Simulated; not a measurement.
# MnGa2S4: which magnetic order is lowest

Wanted: the moments of MnGa2S4 and the energy of each order that was tried.

Main program and level: unnamed code; PBEsol with U = 4 eV on Mn d; plane-wave spin-polarised DFT, collinear, default PAW files, self-consistent single point.

## Step 1: Starting point

It takes space group I-4 (No. 82, tetragonal). The conventional cell has a = 5.453 Å, b = 5.453 Å, c = 10.287 Å, α = 90.00°, β = 90.00°, γ = 90.00°. Mn has 4 S at 2.42 Å nearest. Nearest to Ga lie 4 S at 2.29 Å. Ga has 4 S at 2.28 Å nearest. Nearest to S lie 2 Ga at 2.28 to 2.29 Å and 1 Mn at 2.42 Å. Farther neighbours and most contacts between anions are not listed.

## Step 2: Order 1, typed as ferro +

The first start has every moment pointing the same way.

input.yaml reads:

```yaml
crystal:
  lattice:
    - [-2.7263527453, 2.7263527453, 5.143627892]
    - [2.7263527453, -2.7263527453, 5.143627892]
    - [2.7263527453, 2.7263527453, -5.143627892]
  atoms:
    - { symbol: Mn, position: [0.25, 0.75, 0.5], spin: 4.5 }
    - { symbol: Ga, position: [0.75, 0.25, 0.5] }
    - { symbol: Ga, position: [0.5, 0.5, 0.0] }
    - { symbol: S, position: [0.37923259, 0.87918127, 0.02051129] }
    - { symbol: S, position: [0.12081873, 0.14133002, 0.50005132] }
    - { symbol: S, position: [0.6412787, 0.62076741, 0.49994868] }
    - { symbol: S, position: [0.85866998, 0.3587213, 0.97948871] }
magnetization:
  spin_polarized: true
kpoints:
  mp_grid: { grid: [8, 8, 8] }
hamiltonian:
  xc: pbesol
  hubbard:
    sites: [{ species: Mn, l: d, u_eff: 4.0 }]
    projectors: ortho-atomic
scf:
  occupations: { method: fermi_dirac, width: 0.05 }
checkpoint:
  write: ground.run
  compress: false
  write_wavefunctions: false
  write_every: 100000
```

On the command line:

```console
$ dft run input.yaml --threads 4 --pin off --max-ram 8192MiB --backend cpu --events-out ev --progress --plain --runs-dir out
```

Numbers of over 12 decimals in the logs are rounded to 6 here.

Log:

```text
Engine: dft, aarch64-unknown-linux-gnu
Pseudopotentials: kind: paw
Pseudopotential: Mn, paw, valence charge 15, recommended cutoff 420 eV (normal), Mn.paw
Pseudopotential: Ga, paw, valence charge 13, recommended cutoff 420 eV (normal), Ga.paw
Pseudopotential: S, paw, valence charge 6, recommended cutoff 420 eV (normal), S.paw
Functional definition: PBEsol
  exchange = pbesol_x
  correlation = pbesol_c
Crystal: 7 atoms, lattice volume = 152.930 Å³
Basis set: ecut = 420 eV, 2977 PW (Γ)
Bands: 42, of which v1, the nominal top of the filled ones, is band 33 counted from 1 (32 counted from 0)
Symmetry: 4 space group operations
Space group: I-4 (ITA 82), of the structure as read, at distance tolerance 5.3e-5 Å
Magnetic group: BNS 82.39 (UNI 699), of the structure as read, at distance tolerance 5.3e-5 Å
k-points: 78 of 512 (time reversal used)
Non-local potential: Mn, projectors of the file, l = 0: 3, l = 1: 2, l = 2: 3, l = 3: 1
Non-local potential: Ga, projectors of the file, l = 0: 2, l = 1: 2, l = 2: 3, l = 3: 1
Non-local potential: S, projectors of the file, l = 0: 2, l = 1: 2, l = 2: 2
PAW form: soft (Blöchl's): semilocal exchange-correlation on the pseudo side does not see the compensation charge
PAW frozen core: Mn, regenerated for the run's functional, and the local potential with it (the file was generated under x = pbe(κ = 0.804, μ = 0.219515), c = pbe(β = 0.066725))
PAW frozen core: Ga, regenerated for the run's functional, and the local potential with it (the file was generated under x = pbe(κ = 0.804, μ = 0.219515), c = pbe(β = 0.066725))
PAW frozen core: S, regenerated for the run's functional, and the local potential with it (the file was generated under x = pbe(κ = 0.804, μ = 0.219515), c = pbe(β = 0.066725))
PAW one-centre angular grid: Mn, 590 points (default); XC on 64 Gauss nodes
PAW one-centre angular grid: Ga, 590 points (default); XC on 64 Gauss nodes
PAW one-centre angular grid: S, 110 points (default); XC on 64 Gauss nodes
Initial density: superposition of atomic densities (chi_scale 0.1, normalization cell, long waves kept (reshape's long-wave potential 0.01 eV rms))
Starting moments: Σ|m| = 4.5 μB on 1 of 7 sites
Initial wavefunctions: pseudopotential atomic-orbital guess
Functional: x = pbesol(κ = 0.804, μ = 0.123457), c = pbesol(β = 0.046)
SCF iter   1: F=—  HF=-14898.850636 eV  |F-HF|=—  |Δ(HF+E_count)|=         —  Δρ=2.64e-2 (↑2.64e-2 ↓2.08e-2)  dr2=3.96e0  dr2_m=1.17e-1  M=5.000 μB ∫|m|=5.007 μB  β_m=1.00  ethr=3.10e-3  ⟨swp⟩=6.8  Hψ=25445  notcnv=0
preconditioner: auto → Resta (q_TF=auto, 2.366 Å⁻¹)  ε∞=4.6  [insulator: Δε(μ)=1.708 eV  Ē_g=11.976 eV  σ=0.050 eV  W_gap=1.00  n_scr=34 (ndim 8)  ℏωp=22.7 eV  f_vac=0.000  D(μ)=0.00/eV (n_scr^D=0)  ε∞_Penn≈4.6]
spin=Collinear: Resta preconditioning applied to the charge; magnetization (m = ρ↑ − ρ↓) channel mixes plain (no charge-response kernel on spin).
SCF iter   2: F=—  HF=-14898.412480 eV  |F-HF|=—  |Δ(HF+E_count)|=   4.38e-1  Δρ=1.37e-2 (↑1.37e-2 ↓1.30e-2)  dr2=1.29e0  dr2_m=9.39e-3  M=5.000 μB ∫|m|=5.041 μB  β_m=1.00  ethr=3.10e-3  ⟨swp⟩=3.2  Hψ=12347  notcnv=0  defer=441
SCF iter   3: F=—  HF=-14898.231581 eV  |F-HF|=—  |Δ(HF+E_count)|=   1.81e-1  Δρ=6.84e-3 (↑6.84e-3 ↓6.26e-3)  dr2=2.03e-1  dr2_m=2.39e-3  M=5.000 μB ∫|m|=5.067 μB  β_m=1.00  ethr=1.98e-3  ⟨swp⟩=3.0  Hψ=9922  notcnv=0  defer=441
SCF iter   4: F=—  HF=-14898.262358 eV  |F-HF|=—  |Δ(HF+E_count)|=   3.08e-2  Δρ=2.22e-3 (↑2.22e-3 ↓2.16e-3)  dr2=2.57e-2  dr2_m=1.78e-4  M=5.000 μB ∫|m|=5.080 μB  β_m=1.00  ethr=3.12e-4  ⟨swp⟩=3.3  Hψ=13319  notcnv=0  defer=515
SCF iter   5: F=—  HF=-14898.286732 eV  |F-HF|=—  |Δ(HF+E_count)|=   2.44e-2  Δρ=9.19e-4 (↑9.19e-4 ↓6.50e-4)  dr2=2.77e-3  dr2_m=8.32e-5  M=5.000 μB ∫|m|=5.083 μB  β_m=0.30  ethr=3.95e-5  ⟨swp⟩=2.5  Hψ=10613  notcnv=0  defer=539
Mixer restart at iter 5: flushing history
spin-set hold released at iteration 5 (site moments contracting): the magnetisation degrees of freedom join the quasi-Newton model from the next iteration; the mixer history was flushed
SCF iter   6: F=—  HF=-14898.297022 eV  |F-HF|=—  |Δ(HF+E_count)|=   1.03e-2  Δρ=5.12e-4 (↑5.12e-4 ↓4.92e-4)  dr2=1.61e-3  dr2_m=1.12e-5  M=5.000 μB ∫|m|=5.083 μB  β_m=0.63  ethr=4.27e-6  ⟨swp⟩=2.0  Hψ=10301  notcnv=0  defer=539
SCF iter   7: F=—  HF=-14898.308372 eV  |F-HF|=—  |Δ(HF+E_count)|=   1.14e-2  Δρ=4.73e-4 (↑4.73e-4 ↓2.93e-4)  dr2=6.78e-4  dr2_m=2.00e-5  M=5.000 μB ∫|m|=5.083 μB  β_m=0.55  ethr=2.48e-6  ⟨swp⟩=2.0  Hψ=11286  notcnv=0  defer=539
SCF iter   8: F=—  HF=-14898.308231 eV  |F-HF|=—  |Δ(HF+E_count)|=   1.42e-4  Δρ=9.55e-5 (↑9.32e-5 ↓9.55e-5)  dr2=7.83e-5  dr2_m=1.43e-6  M=5.000 μB ∫|m|=5.084 μB  β_m=0.77  ethr=1.04e-6  ⟨swp⟩=2.0  Hψ=11523  notcnv=0  defer=539
SCF iter   9: F=—  HF=-14898.308324 eV  |F-HF|=—  |Δ(HF+E_count)|=   9.32e-5  Δρ=3.19e-5 (↑3.19e-5 ↓3.02e-5)  dr2=7.85e-6  dr2_m=5.51e-8  M=5.000 μB ∫|m|=5.084 μB  β_m=0.89  ethr=1.20e-7  ⟨swp⟩=2.0  Hψ=8866  notcnv=0  defer=539
SCF iter  10: F=—  HF=-14898.308335 eV  |F-HF|=—  |Δ(HF+E_count)|=   1.10e-5  Δρ=1.99e-5 (↑1.99e-5 ↓1.26e-5)  dr2=9.73e-7  dr2_m=5.29e-8  M=5.000 μB ∫|m|=5.084 μB  β_m=0.72  ethr=1.21e-8  ⟨swp⟩=2.0  Hψ=10460  notcnv=0  defer=539
iter 11 met the thresholds in force, and the SCF goes on: an eigenvalue changes by 0.94 meV, over its tolerance of 0.50 meV (output.eigenvalues, Limitations)
SCF iter  11: F=-14898.308334 eV  HF=-14898.308334 eV  |F-HF|=5.20e-8  |Δ(HF+E_count)|=   5.79e-7  Δρ=4.41e-6 (↑3.69e-6 ↓4.41e-6)  dr2=8.07e-8  dr2_m=3.66e-9  M=5.000 μB ∫|m|=5.084 μB  β_m=0.82  ethr=1.54e-10  ⟨swp⟩=1.3  Hψ=18204  notcnv=0
SCF iter  12: F=-14898.308334 eV  HF=-14898.308334 eV  |F-HF|=5.37e-9  |Δ(HF+E_count)|=   9.05e-8  Δρ=8.44e-7 (↑8.44e-7 ↓6.89e-7)  dr2=4.04e-9  dr2_m=1.80e-10  M=5.000 μB ∫|m|=5.084 μB  ethr=1.24e-10  ⟨swp⟩=1.0  Hψ=17869  notcnv=0
SCF 1 converged in 12 iterations: F = -14898.308334 eV  dr2 = 4.04e-9
  greatest PAW one-centre occupation: 1.003 electrons in one spin orbital (limit 2), on the Mn atom at site 0 (counted from 0), in its partial waves of l = 1
SCF converged after 12 iterations
an eigenvalue changed by more than its tolerance at an iteration that met the thresholds in force, so the SCF went on 1 time: the last check found none over its tolerance
Magnetization: 5.0000 μB (35.0000 up, 30.0000 down)
Absolute magnetization: 5.0821 μB (∫|ρ↑−ρ↓|, with the PAW one-centre terms)
Spin contamination: 0.0180 ħ² per cell (⟨S²⟩ above its minimum at these occupations)
Per-site moments (μB) at R_I (Å): [(4.279782, 0.997289), (0.014402, 0.943831), (0.013277, 0.942397), (0.012834, 0.942397), (0.012834, 0.942397), (0.012834, 0.942397), (0.012834, 0.942397)]
Free energy (F): -14898.308334 eV
Harris-Foulkes:  -14898.308334 eV  (|F-HF|=5.37e-9)
Internal energy: -14898.308334 eV  (E = F + TS)
E sigma→0 (E₀):  -14898.308334 eV
Fermi energy:    6.538532 eV
--- Per-component energies (eV) ---
  E_band       = -562.259844
  E_kinetic    = 954.594566
  E_local      = -7925.385984  (includes V_loc(G=0)·N_el)
  E_nonlocal   = 1223.936064
  E_hartree    = 3477.152539
  E_xc         = -629.442654
  E_vxc        = -604.373850  (∫ρ·V_xc dr)
  E_hubbard    = 0.679260  (on-site DFT+U / exact-exchange correction)
  E_vhub       = -9.204126  (the Hubbard potential's part of the band-sum identity)
  E_paw        = -7516.645819  (= ΣΔE_a)
  E_vpaw       = -1156.131148  (= ΣTr[D̂ρ^β])
  E_aug_tail   = -0.000249  (compensation charges beyond the density's cutoff)
  E_ewald      = -4485.339459
  E_core_change = 2.143403  (= ΣΔE_core)
  E_smearing   = -0.000000  (= −TS)
  E_closure    = -0.000000  (closes the sum)
  Σ components = -14898.308334   (vs F -14898.308334, Δ=0.00e0)
Occupation matrices written to <dir>
```

Run time: 38 s. Hardware: 4 threads of Arm Neoverse V1, shared host; peak memory 1.1 GiB.

The column dr2 measures how far the density is from self-consistency, as an energy; F and HF (Harris–Foulkes) agree once it is small.

Site moment by atom:

```csv
atom,site moment (μB)
Mn1,4.28
Ga2,0.01
Ga3,0.01
S4,0.01
S5,0.01
S6,0.01
S7,0.01
```

The run ends ferromagnetic, with moments up to 4.28 μB.

## Step 3: Run 2 (antiferro q=(0,0,1/2) +−)

Wavevectors q are in fractions of the reciprocal vectors of the first cell as typed.

Opposed moments come next; the k mesh has the same density, so that energies compare.

The shells start from the occupation matrices of the lowest run so far, in the hope that the orders share one orbital state.

This order needs a doubled cell of 14 atoms.

input.yaml reads:

```yaml
crystal:
  lattice:
    - [-2.7263527453, 2.7263527453, 5.143627892]
    - [2.7263527453, -2.7263527453, 5.143627892]
    - [5.4527054906, 5.4527054906, -10.287255784]
  atoms:
    - { symbol: Mn, position: [0.25, 0.75, 0.25], spin: 4.5 }
    - { symbol: Mn, position: [0.25, 0.75, 0.75], spin: -4.5 }
    - { symbol: Ga, position: [0.75, 0.25, 0.25] }
    - { symbol: Ga, position: [0.75, 0.25, 0.75] }
    - { symbol: Ga, position: [0.5, 0.5, 0.0] }
    - { symbol: Ga, position: [0.5, 0.5, 0.5] }
    - { symbol: S, position: [0.37923259, 0.87918127, 0.010255645] }
    - { symbol: S, position: [0.37923259, 0.87918127, 0.510255645] }
    - { symbol: S, position: [0.12081873, 0.14133002, 0.25002566] }
    - { symbol: S, position: [0.12081873, 0.14133002, 0.75002566] }
    - { symbol: S, position: [0.6412787, 0.62076741, 0.24997434] }
    - { symbol: S, position: [0.6412787, 0.62076741, 0.74997434] }
    - { symbol: S, position: [0.85866998, 0.3587213, 0.489744355] }
    - { symbol: S, position: [0.85866998, 0.3587213, 0.989744355] }
magnetization:
  spin_polarized: true
kpoints:
  mp_grid: { grid: [8, 8, 4] }
hamiltonian:
  xc: pbesol
  hubbard:
    occupation_matrices:
      a0_more:
        matrix:
          - [0.9938, 0.0, 0.0, 0.0, 0.0]
          - [0.0, 0.9898, 0.0, 0.0, 0.0]
          - [0.0, 0.0, 0.9898, 0.0, 0.0]
          - [0.0, 0.0, 0.0, 0.9953, -0.0014]
          - [0.0, 0.0, 0.0, -0.0014, 0.9891]
      a0_less:
        matrix:
          - [0.0234, 0.0, 0.0, 0.0, 0.0]
          - [0.0, 0.0832, 0.0, 0.0, 0.0]
          - [0.0, 0.0, 0.0832, 0.0, 0.0]
          - [0.0, 0.0, 0.0, 0.0349, -0.0131]
          - [0.0, 0.0, 0.0, -0.0131, 0.0989]
    sites:
      - { site: 0, l: d, u_eff: 4.0, starting_ns: [{ spin: up, occupation_matrix: a0_more }, { spin: down, occupation_matrix: a0_less }] }
      - { site: 1, l: d, u_eff: 4.0, starting_ns: [{ spin: up, occupation_matrix: a0_less }, { spin: down, occupation_matrix: a0_more }] }
    projectors: ortho-atomic
scf:
  occupations: { method: fermi_dirac, width: 0.05 }
  lower_state_search: "off"
checkpoint:
  write: ground.run
  compress: false
  write_wavefunctions: false
  write_every: 100000
```

Log:

```text
[...]
Crystal: 14 atoms, lattice volume = 305.861 Å³
Basis set: ecut = 420 eV, 5977 PW (Γ)
Bands: 84, of which v1, the nominal top of the filled ones, is band 65 counted from 1 (64 counted from 0)
Symmetry: 2 space group operations
[...]
k-points: 78 of 256 (time reversal used)
[...]
Starting moments: Σ|m| = 9 μB on 2 of 14 sites
Starting magnetic order: antiferromagnet; a translation exchanges its spin sublattices: spin-degenerate at every k-point
[...]
SCF iter   1: F=—  HF=-29797.807364 eV  |F-HF|=—  |Δ(HF+E_count)|=         —  Δρ=2.39e-2 (↑2.39e-2 ↓2.39e-2)  dr2=8.17e0  dr2_m=2.15e-1  M=0.000 μB ∫|m|=9.836 μB  β_m=1.00  ethr=3.10e-3  ⟨swp⟩=5.9  Hψ=23822  notcnv=0  defer=77
[...]
SCF iter  12: F=-29796.621656 eV  HF=-29796.621656 eV  |F-HF|=1.08e-8  |Δ(HF+E_count)|=   1.45e-7  Δρ=6.76e-7 (↑6.76e-7 ↓6.76e-7)  dr2=7.61e-9  dr2_m=1.03e-10  M=0.000 μB ∫|m|=10.053 μB  ethr=7.69e-11  ⟨swp⟩=2.8  Hψ=12160  notcnv=0
SCF 1 converged in 12 iterations: F = -29796.621656 eV  dr2 = 7.61e-9
[...]
SCF converged after 12 iterations
Magnetization: 0.0000 μB (65.0000 up, 65.0000 down)
Absolute magnetization: 10.0549 μB (∫|ρ↑−ρ↓|, with the PAW one-centre terms)
[...]
Per-site moments (μB) at R_I (Å): [(4.278767, 0.997289), (-4.278767, 0.997289), (-0.00148864, 0.943831), (0.00148864, 0.943831), (8.643552355392635e-17, 0.942397), (-8.319998241874166e-17, 0.942397), (-0.00856931, 0.942397), (0.00856931, 0.942397), (0.00289726, 0.942397), (-0.00289726, 0.942397), (0.00289726, 0.942397), (-0.00289726, 0.942397), (-0.00856931, 0.942397), (0.00856931, 0.942397)]
Free energy (F): -29796.621656 eV
[...]
Internal energy: -29796.621656 eV  (E = F + TS)
E sigma→0 (E₀):  -29796.621656 eV
Fermi energy:    6.509947 eV
[...]
--- Specified on-site occupations, and those of the state reported ---
  electrons in the specified blocks: 10.5628 specified, 10.5634 found
  site 1 (l=d) ↑: largest change of an orbital's occupation 0.0003; electrons 0.3236 specified, 0.3243 found; spectral distance 0.0004
  site 0 (l=d) ↓: largest change of an orbital's occupation 0.0003; electrons 0.3236 specified, 0.3243 found; spectral distance 0.0004
[...]
Occupation matrices written to <dir>
```

Run time: 79 s. Hardware: 4 threads; peak memory 3 GiB.

Site moment by atom:

```csv
atom,site moment (μB)
Mn1,4.28
Mn2,-4.28
Ga3,0.00
Ga4,0.00
Ga5,0.00
Ga6,0.00
S7,-0.01
S8,0.01
S9,0.00
S10,0.00
S11,0.00
S12,0.00
S13,-0.01
S14,0.01
```

The run ends antiferromagnetic, with moments up to 4.28 μB, 0.356 meV an atom below the first run in free energy.

## Step 4: Run 3 (antiferro q=(1/2,1/2,1/2) +−)

The density is converged from the given moments; the state reached depends on that start.

The shells start from the occupation matrices of the lowest run so far, in the hope that the orders share one orbital state.

The cell is doubled to 14 atoms to hold this order.

This run holds the same structure in another cell (a 6.428 → 12.857 Å, b 6.428 → 10.287 Å, c 12.857 → 5.453 Å, α 129.8 → 90.0°, β 129.8 → 64.9°, γ 73.7 → 36.9°).

input.yaml reads:

```yaml
crystal:
  lattice:
    - [-5.4527054906, 5.4527054906, 10.287255784]
    - [0.0, 0.0, 10.287255784]
    - [0.0, 5.4527054906, 0.0]
  atoms:
    - { symbol: Mn, position: [0.5, 0.75, 0.5], spin: 4.5 }
    - { symbol: Mn, position: [0.0, 0.75, 0.5], spin: -4.5 }
    - { symbol: Ga, position: [0.0, 0.25, 0.5] }
    - { symbol: Ga, position: [0.5, 0.25, 0.5] }
    - { symbol: Ga, position: [0.0, 0.5, 0.0] }
    - { symbol: Ga, position: [0.5, 0.5, 0.0] }
    - { symbol: S, position: [0.739770015, 0.87918127, 0.02051129] }
    - { symbol: S, position: [0.239770015, 0.87918127, 0.02051129] }
    - { symbol: S, position: [0.739718695, 0.14133002, 0.50005132] }
    - { symbol: S, position: [0.239718695, 0.14133002, 0.50005132] }
    - { symbol: S, position: [0.760281305, 0.62076741, 0.49994868] }
    - { symbol: S, position: [0.260281305, 0.62076741, 0.49994868] }
    - { symbol: S, position: [0.760229985, 0.3587213, 0.97948871] }
    - { symbol: S, position: [0.260229985, 0.3587213, 0.97948871] }
magnetization:
  spin_polarized: true
kpoints:
  mp_grid: { grid: [4, 8, 8] }
hamiltonian:
  xc: pbesol
  hubbard:
    occupation_matrices:
      a0_more:
        matrix:
          - [0.9937, 0.0, 0.0, 0.0, 0.0]
          - [0.0, 0.9897, 0.0, 0.0, 0.0]
          - [0.0, 0.0, 0.9897, 0.0, 0.0]
          - [0.0, 0.0, 0.0, 0.9953, -0.0014]
          - [0.0, 0.0, 0.0, -0.0014, 0.9891]
      a0_less:
        matrix:
          - [0.0237, 0.0, 0.0, 0.0, 0.0]
          - [0.0, 0.0833, -0.0001, 0.0, 0.0]
          - [0.0, -0.0001, 0.0833, 0.0, 0.0]
          - [0.0, 0.0, 0.0, 0.0351, -0.013]
          - [0.0, 0.0, 0.0, -0.013, 0.0989]
    sites:
      - { site: 0, l: d, u_eff: 4.0, starting_ns: [{ spin: up, occupation_matrix: a0_more }, { spin: down, occupation_matrix: a0_less }] }
      - { site: 1, l: d, u_eff: 4.0, starting_ns: [{ spin: up, occupation_matrix: a0_less }, { spin: down, occupation_matrix: a0_more }] }
    projectors: ortho-atomic
scf:
  occupations: { method: fermi_dirac, width: 0.05 }
  lower_state_search: "off"
checkpoint:
  write: ground.run
  compress: false
  write_wavefunctions: false
  write_every: 100000
```

Log:

```text
[...]
Free energy (F): -29796.621211 eV
[...]
Internal energy: -29796.621211 eV  (E = F + TS)
E sigma→0 (E₀):  -29796.621211 eV
Fermi energy:    6.472166 eV
[...]
--- Specified on-site occupations, and those of the state reported ---
  electrons in the specified blocks: 10.5636 specified, 10.5632 found
[...]
Occupation matrices written to <dir>
[key lines of the parts left out:]
SCF converged after 12 iterations
Magnetization: 0.0000 μB (65.0000 up, 65.0000 down)
```

Elapsed: 83 s, on 4 threads; peak memory 3.1 GiB; 5.5 min of CPU time.

Site moment by atom:

```csv
atom,site moment (μB)
Mn1,4.28
Mn2,-4.28
Ga3,0.01
Ga4,-0.01
Ga5,0.00
Ga6,0.00
S7,0.00
S8,0.00
S9,0.00
S10,0.00
S11,0.00
S12,0.00
S13,0.00
S14,0.00
```

The run ends antiferromagnetic, with moments up to 4.28 μB, 0.324 meV an atom below the first run in free energy.

## Step 5: Run 4 (antiferro q=(0,1/2,0) +−)

The density is converged from the given moments; the state reached depends on that start.

To compare like with like, the orbital state of the lowest run so far is carried over.

This order needs a doubled cell of 14 atoms.

This run holds the same structure in another cell (a 12.857 → 6.428 Å, b 10.287 → 12.857 Å, c 5.453 → 6.428 Å, α 90.0 → 129.8°, β 64.9 → 129.8°, γ 36.9 → 73.7°).

input.yaml, the sections that differ from step 4:

```yaml
crystal:
  lattice:
    - [-2.7263527453, 2.7263527453, 5.143627892]
    - [5.4527054906, -5.4527054906, 10.287255784]
    - [2.7263527453, 2.7263527453, -5.143627892]
  atoms:
    - { symbol: Mn, position: [0.25, 0.375, 0.5], spin: 4.5 }
    - { symbol: Mn, position: [0.25, 0.875, 0.5], spin: -4.5 }
    - { symbol: Ga, position: [0.75, 0.125, 0.5] }
    - { symbol: Ga, position: [0.75, 0.625, 0.5] }
    - { symbol: Ga, position: [0.5, 0.25, 0.0] }
    - { symbol: Ga, position: [0.5, 0.75, 0.0] }
    - { symbol: S, position: [0.37923259, 0.439590635, 0.02051129] }
    - { symbol: S, position: [0.37923259, 0.939590635, 0.02051129] }
    - { symbol: S, position: [0.12081873, 0.07066501, 0.50005132] }
    - { symbol: S, position: [0.12081873, 0.57066501, 0.50005132] }
    - { symbol: S, position: [0.6412787, 0.310383705, 0.49994868] }
    - { symbol: S, position: [0.6412787, 0.810383705, 0.49994868] }
    - { symbol: S, position: [0.85866998, 0.17936065, 0.97948871] }
    - { symbol: S, position: [0.85866998, 0.67936065, 0.97948871] }
kpoints:
  mp_grid: { grid: [8, 4, 8] }
# magnetization, hamiltonian, scf, checkpoint: as in step 4
```

Log:

```text
[...]
Crystal: 14 atoms, lattice volume = 305.861 Å³
Basis set: ecut = 420 eV, 5985 PW (Γ)
Bands: 84, of which v1, the nominal top of the filled ones, is band 65 counted from 1 (64 counted from 0)
Symmetry: 1 space group operations
[...]
k-points: 132 of 256 (time reversal used)
[...]
Starting moments: Σ|m| = 9 μB on 2 of 14 sites
[...]
Free energy (F): -29796.624331 eV
[...]
Internal energy: -29796.624331 eV  (E = F + TS)
E sigma→0 (E₀):  -29796.624331 eV
Fermi energy:    6.515445 eV
[...]
--- Specified on-site occupations, and those of the state reported ---
  electrons in the specified blocks: 10.5636 specified, 10.5655 found
[...]
Occupation matrices written to <dir>
[key lines of the parts left out:]
SCF converged after 12 iterations
Magnetization: 0.0000 μB (65.0000 up, 65.0000 down)
```

Elapsed: 2.3 min, on 4 threads; peak memory 4.5 GiB.

The run ends antiferromagnetic, with moments up to 4.28 μB, 0.547 meV an atom below the first run in free energy.

(Continued in part 2 of 2.)

[Logs and program files are shortened in this print: banners, set-up blocks, solver, clock and traceback lines can be left out without a mark of their own.]

[Logs are printed without paths, hosts, clocks, repeated set-up lines and the standing remarks that a program may print on its own settings, such as how far it seeks lower states.]

[Hosts, paths, dates, database ids (printed as entryN), source tags and the programs' standing remarks are cut or masked in the printed files.]

[Where a cell is said to come from a database of computed structures, the database is the Materials Project.]
